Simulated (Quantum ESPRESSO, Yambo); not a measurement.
Related calculations, starting from BaTiO3 (P4mm).

The database entry behind the starting cell differs from later determinations by our own check (c/a about 0.6 % short), so it need not match the best structure at ambient conditions.

It takes space group P4mm (No. 99, tetragonal). Conventional cell: a = 4.000 Å, b = 4.000 Å, c = 4.018 Å, α = 90.00°, β = 90.00°, γ = 90.00°. Nearest to Ba lie 12 O at 2.79 to 2.88 Å. Nearest to Ti lie 6 O at 1.84 to 2.18 Å. Nearest to O lie 2 Ti at 1.84 to 2.18 Å and 4 Ba at 2.83 Å. Nearest to O lie 2 Ti at 2.00 Å and 4 Ba at 2.79 to 2.88 Å. Farther neighbours and most contacts between anions are not listed.

```xyz
5
Lattice="3.9998 0.0000 0.0000 0.0000 3.9998 0.0000 0.0000 0.0000 4.0180" Properties=species:S:1:pos:R:3 pbc="T T T"
Ba    0.0000    0.0000   -0.0005
Ti    1.9999    1.9999    1.9452
O     1.9999    1.9999    0.1038
O     1.9999    0.0000    2.0756
O     0.0000    1.9999    2.0756
```

Geometry: measured (diffraction); atoms relaxed with PBE. The runs that relaxed it are not among those shown. Spin-orbit coupling is left out unless a run names it.

Gaps on the mesh. One mesh (4×4×4), Godby-Needs plasmon pole, 165 bands in every cell; hydrostatic strain per length. Fractional positions are the same in all cells, though this structure has free coordinates, so these are clamped-ion slopes. Program: Yambo 5.3.0.

| run | strain (%) | PBE gap (eV) | G0W0 gap (eV) |
| --- | --- | --- | --- |
| -2 % | -2 | 1.979 | 3.507 |
| +0 % | 0 | 1.850 | 3.322 |
| +1 % | 1 | 1.786 | 3.226 |
| +2 % | 2 | 1.722 | 3.129 |

Fit the last column against the strain by a parabola and predict the withheld run, -1 % (strain = -1). How good is the prediction?

A parabola y = a + b x + c x² by least squares on 4 rows; the slopes between neighbouring rows, -0.0921, -0.0959 and -0.0978 eV per %, show how far the series bends.

G0W0: 3.322 −0.0945 x −0.00115 x² eV, with an r.m.s. residual of 0.000 eV. It predicts 3.415 eV; the run gave 3.416 eV, a miss of +0.001 eV, 0 % of the range of the series. The prediction is good.

At zero strain the slopes are −64 (PBE) and −94 (G0W0) meV per %. A change of 1 % in length is 3 % in volume, so the volume deformation potential of this gap is -3.15 eV in G0W0.

Limits: not at the basis limit; no spin-orbit coupling; coarse k mesh.

Measured cost of this study's runs, whether or not they are used above (PBE, BaTiO3, 5 atoms, cutoff 76 Ry), all on 8 MPI ranks of Arm Neoverse V2, shared host:

| program | run | k-mesh | bands | runs | wall time |
| --- | --- | --- | --- | --- | --- |
| Quantum ESPRESSO's pw.x | SCF | 6×6×6 | – | 5 | 13 to 15 s each |
| Quantum ESPRESSO's pw.x | states at fixed density | 4×4×4 | 165 | 5 | 19 to 21 s each |

Each time is that of one step. Some steps read the files of earlier runs, which need not all be listed here.

[Paths, hosts, dates, memory and timing lines, banners, echoed tables and standing remarks are left out of the program output.]

[Logs are printed without paths, hosts, clocks, repeated set-up lines and the standing remarks that a program may print on its own settings, such as how far it seeks lower states.]

[Runs of the session that timed out or met a known fault of the program may be left out.]

[Hosts, paths, dates, database ids (printed as entryN), source tags and the programs' standing remarks are cut or masked in the printed files.]

[This study's Quantum ESPRESSO runs used version 7.5.]
